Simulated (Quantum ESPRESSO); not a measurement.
# BP (F-43m): potentials for phonons, part 3 of 3

Wanted: the same phonon run on BP (F-43m) at several levels.

Quantum ESPRESSO 7.5; DFT LDA, scalar-relativistic, plane waves, PseudoDojo norm-conserving pseudopotentials.

So far, mean static dielectric tensor (ions relaxed, fixed cell): step 6 (zone-centre analysis) 9.33. The relaxed cell has a = 4.489 Å (conventional setting).

### 10. Linear response at Γ, LDA, JTH PAW

Level of this step: DFT LDA, scalar-relativistic, plane waves, JTH PAW pseudopotentials (Quantum ESPRESSO).

It starts from a fresh copy of the ground state of step 9.

File ph.in:

```
phonons
 &inputph
    prefix='x',
    outdir='./tmp',
    fildyn='g.dyn',
    tr2_ph=1.0d-18,
    epsil=.true.,
 /
0.000000000000 0.000000000000 0.000000000000
```

Command:

```
OMP_NUM_THREADS=1 mpirun -n 4 ph.x -nk 4 -in ph.in > ph.out
```

Log:

```text
[banners, grids, parts of the stress and lines that vanish by symmetry left out]
[banner, memory and clock lines left out]
Program PHONON v.7.5

[...]
Exchange-correlation= PW
                           (   1   4   0   0   0   0   0)
[...]
kinetic-energy cut-off    =      40.0000  Ry
     charge density cut-off    =     200.0000  Ry
     convergence threshold     =      1.0E-18
[...]
Exchange-correlation= PW
                           (   1   4   0   0   0   0   0)
[...]
q = (   0.0000000   0.0000000   0.0000000 )
     25 Sym.Ops. (with q -> -q+G )
     G cutoff =  182.2387  (   7391 G-vectors)     FFT grid: ( 27, 27, 27)
     G cutoff =  145.7910  (   5161 G-vectors)  smooth grid: ( 25, 25, 25)
     number of k points=    72
[...]
Mode symmetry, T_d (-43m)  point group:
[...]
Dielectric constant
[...]
End of electric fields calculation
          Dielectric constant in cartesian axis
[...]
Ey  (        0.00000       -0.63259       -0.00000 )
      Ez  (       -0.00000       -0.00000       -0.63259 )
           atom    2  P     Mean Z*:        0.62989
      Ex  (        0.62989       -0.00000        0.00000 )
      Ey  (        0.00000        0.62989       -0.00000 )
      Ez  (        0.00000       -0.00000        0.62989 )
          Effective charges Sum: Mean:       -0.00270
[...]
Effective charges (d Force / dE) in cartesian axis with asr applied:
           atom    1  B     Mean Z*:       -0.63124
[...]
atom    2  P     Mean Z*:        0.63124
[...]
q = (    0.000000000   0.000000000   0.000000000 )
[...]
freq (    1) =      -0.003210 [THz] =      -0.107073 [cm-1]
     freq (    2) =      -0.003210 [THz] =      -0.107073 [cm-1]
     freq (    3) =      -0.003210 [THz] =      -0.107073 [cm-1]
     freq (    4) =      24.666504 [THz] =     822.786005 [cm-1]
     freq (    5) =      24.666504 [THz] =     822.786005 [cm-1]
     freq (    6) =      24.666504 [THz] =     822.786005 [cm-1]
[...]
Mode symmetry, T_d (-43m)  point group:
     freq (   1-   3) =         -0.1  [cm-1]   --> T_2  G_15 P_4   I+R
     freq (   4-   6) =        822.8  [cm-1]   --> T_2  G_15 P_4   I+R
```

It took 19 s on 4 MPI ranks of Arm Neoverse V1, shared host; 77 s of CPU time.

This step gave:

| Item | Value |
| --- | --- |
| miss of the charge sum rule | 0.002700 e |
| largest acoustic frequency at the zone centre before the sum rule | -0.11 cm⁻¹ |
| highest optical zone-centre mode (no LO-TO term) | 822.8 cm⁻¹ |
| lowest optical zone-centre mode | 822.8 cm⁻¹ |
| mean high-frequency dielectric constant | 9.207 |
| largest Born charge in size (third of the trace) | 0.6326 e |

Born charge (rows field, columns displacement), before the sum rule (e), principal values of the symmetric part by kind of site:

| atom | atoms with these values | low | middle | high | mean |
| --- | --- | --- | --- | --- | --- |
| B1 | 1 | -0.6326 | -0.6326 | -0.6326 | -0.6326 |
| P2 | 1 | 0.6299 | 0.6299 | 0.6299 | 0.6299 |

In full for B1:

```
-0.6326  0.0000  0.0000
 0.0000 -0.6326  0.0000
 0.0000  0.0000 -0.6326
```

The acoustic modes at Γ come out as far as 0.1 cm⁻¹ from zero, where they should vanish, a small numerical error; the Born charges miss their sum rule by 0.0027 e, which is good.

### 11. Modes with the sum rule, LDA, JTH PAW

File dynmat.in:

```
 &input
    fildyn='g.dyn',
    asr='simple',
    fileig='dynmat.eig',
    lperm=.true.,
 /
```

Command:

```
dynmat.x -in dynmat.in > dynmat.out
```

Log:

```text
[banners, grids, parts of the stress and lines that vanish by symmetry left out]
[banner, memory and clock lines left out]
Program DYNMAT v.7.5

     Reading Dynamical Matrix from file g.dyn
     ...Force constants read
     ...epsilon and Z* read
     A direction for q was not specified:TO-LO splitting will be absent

     Polarizability (A^3 units)
     multiply by 0.267685 for Clausius-Mossotti correction
        14.764827    0.000000    0.000000
         0.000000   14.764827    0.000000
[...]
IR activities are in (D/A)^2/amu units

# mode   [cm-1]    [THz]      IR
    1     -0.00   -0.0000    0.0000
    2     -0.00   -0.0000    0.0000
    3     -0.00   -0.0000    0.0000
    4    822.79   24.6665    1.1472
    5    822.79   24.6665    1.1472
    6    822.79   24.6665    1.1472

Electronic dielectric permittivity tensor (relative, adimensional)
[...]
... with zone-center polar mode contributions
[...]
0.000000    9.367057    0.000000
         0.000000    0.000000    9.367057
```

Elapsed: 0.45 s, on 1 thread.

Read from the output:

```
mean static dielectric constant : 9.367
```

Unit eigenvectors of the mass-weighted matrix after the sum rule; no LO-TO term. The modes at Γ (shares of kinetic energy by element, %):

| mode | frequency (cm⁻¹) | symmetry | B % | P % |
| --- | --- | --- | --- | --- |
| 1 | 0.0 | acoustic | 26 | 74 |
| 2 | 0.0 | acoustic | 26 | 74 |
| 3 | 0.0 | acoustic | 26 | 74 |
| 4 | 822.8 | T2 | 74 | 26 |
| 5 | 822.8 | T2 | 74 | 26 |
| 6 | 822.8 | T2 | 74 | 26 |

With LDA and JTH PAW the highest optical mode lies at 823 cm⁻¹, +0.2 % from the first level, in a cell 0.1 % larger.

### 12. All levels side by side

Simple sum rule. Levels:

| functional | potentials | ecutwfc (Ry) | k mesh | volume (Å³/atom) | pressure (GPa) | gap (eV) | optical mode 1 (cm⁻¹) | optical mode 2 (cm⁻¹) | optical mode 3 (cm⁻¹) | mean ε∞ | CPU time (s) |
| --- | --- | --- | --- | --- | --- | --- | --- | --- | --- | --- | --- |
| LDA | PseudoDojo norm-conserving | 76 | 12x12x12 | 11.29 | -0.01 | 1.157 | 821.4 | 821.4 | 821.4 | 9.159 | 276.3 |
| LDA | JTH PAW | 40 | 12x12x12 | 11.3 | 0 | 1.146 | 822.8 | 822.8 | 822.8 | 9.207 | 85 |

### 13. Results

```json
{
 "space group after relaxation": "F-43m",
 "volume per atom": "11.3 Å³",
 "gap on the k-mesh": "1.16 eV",
 "highest optical zone-centre mode (no LO-TO term)": "821.4 cm⁻¹",
 "highest mode moved by the LO-TO term": "828.8 cm⁻¹",
 "mean high-frequency dielectric constant": "9.16",
 "largest Born charge in size (third of the trace)": "0.646 e",
 "mean static dielectric constant": "9.33",
 "imaginary optical modes at the zone centre, first level (no q mesh in this session)": "none",
 "highest listed optical mode, LDA with PseudoDojo NC": "821.4 cm⁻¹",
 "highest listed optical mode, LDA with JTH PAW": "822.8 cm⁻¹"
}
```

In words: Counted from their means, the levels span 0.1 % in volume and 0.2 % in the highest listed mode, with one functional throughout. Left out of this account: PBE+D3(BJ) with GBRV ultrasoft, since it is gradient-corrected and no frozen-mode check or second program bears its response out; PBE with PseudoDojo NC, since it is gradient-corrected and no frozen-mode check or second program bears its response out; Wu-Cohen GGA with GBRV ultrasoft, since it is gradient-corrected and no frozen-mode check or second program bears its response out; vdW-DF-cx with GBRV ultrasoft, since it is gradient-corrected and no frozen-mode check or second program bears its response out. What is said of the levels holds for those shown. At the LDA level the optical modes of BP (F-43m) at the zone centre (no LO-TO term) lie at 821 cm⁻¹. Along the directions run, the highest mode that the macroscopic field moves lies at 829 cm⁻¹. Lattice motion raises the mean dielectric constant from 9.159 to 9.326. The Lyddane-Sachs-Teller relation holds: (ωLO/ωTO)² is 1.02 and ε₀/ε∞ is 1.02. These are harmonic frequencies at zero temperature: anharmonic shifts and linewidths and thermal expansion are left out.

Comparison with the measured values:

```
                                      quantity  measured  LDA PseudoDojo norm-conserving, Quantum ESPRESSO  LDA JTH, Quantum ESPRESSO
                        lattice constant a (Å)    4.5383                                    4.487 (-1.1 %)             4.489 (-1.1 %)
Raman mode, TO at Gamma (T2), ambient … (cm⁻¹)       794                                      821 (+3.5 %)               823 (+3.6 %)
```

Measured values from arxiv:1906.04101 (2019) and arxiv:1505.05714 (2015).

How well it matches: The lattice constant a is off by -1.1 % at LDA PseudoDojo norm-conserving, Quantum ESPRESSO: fair agreement. The Raman mode is off by +3.5 % at LDA PseudoDojo norm-conserving, Quantum ESPRESSO: fair agreement. The grades are ours: good and fair within 0.7 and 1.5 % for the lattice constant a and 3 and 7 % for the Raman mode. Zero-point motion and thermal expansion (measured at up to 300 K) are not in the computed lattice constants and Raman mode.

[Host names and launcher messages were left out of these logs when they were recorded.]

[Logs are printed without paths, hosts, clocks, repeated set-up lines and the standing remarks that a program may print on its own settings, such as how far it seeks lower states.]

[Hosts, paths, dates, database ids (printed as entryN), source tags and the programs' standing remarks are cut or masked in the printed files.]
